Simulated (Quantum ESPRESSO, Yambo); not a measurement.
Two runs on AlP (F-43m).

```xyz
2
Lattice="0.0000 2.7365 2.7365 2.7365 0.0000 2.7365 2.7365 2.7365 0.0000" Properties=species:S:1:pos:R:3 pbc="T T T"
Al    0.0000    0.0000    0.0000
P     4.1047    4.1047    4.1047
```

The cell and positions are those that the Materials Project relaxed with its own functionals (PBE, PBE+U or r2SCAN), kept fixed.

The first (Yambo, G0W0 on PBE, norm-conserving files, 4×4×4 mesh, 174 bands, screening to 210.9 eV, Godby-Needs plasmon pole) moved the gap on the mesh from 1.59 eV to 2.43 eV.

What gap does the second give (Yambo, evGW0 on PBE, norm-conserving files, 4×4×4 mesh, 174 bands, screening to 210.9 eV, Godby-Needs plasmon pole, carried to self-consistency)?

2.53 eV, that is +0.10 eV from the first. Updating the levels in G widens the gap a little.

The 4×4×4 mesh is coarse for this cell, which bears on the long-range parts of exchange and screening.

Measured cost of this study's runs, whether or not they are used above (PBE, AlP, 2 atoms, cutoff 36 Ry), all on 4 MPI ranks of Arm Neoverse V1, shared host:

| program | run | k-mesh | bands | screening cutoff | frequencies | wall time |
| --- | --- | --- | --- | --- | --- | --- |
| Quantum ESPRESSO's pw.x | SCF | 6×6×6 | – | – | – | 1.5 s |
| Quantum ESPRESSO's pw.x | states at fixed density | 4×4×4 | 174 | – | – | 4.7 s |

Each time is that of one step. Some steps read the files of earlier runs, which need not all be listed here.

[Paths, hosts, dates, memory and timing lines, banners, echoed tables and standing remarks are left out of the program output.]

[Logs are printed without paths, hosts, clocks, repeated set-up lines and the standing remarks that a program may print on its own settings, such as how far it seeks lower states.]

[Runs of the session that timed out or met a known fault of the program may be left out.]

[Hosts, paths, dates, database ids (printed as entryN), source tags and the programs' standing remarks are cut or masked in the printed files.]

[This study's Quantum ESPRESSO runs used version 7.5.]
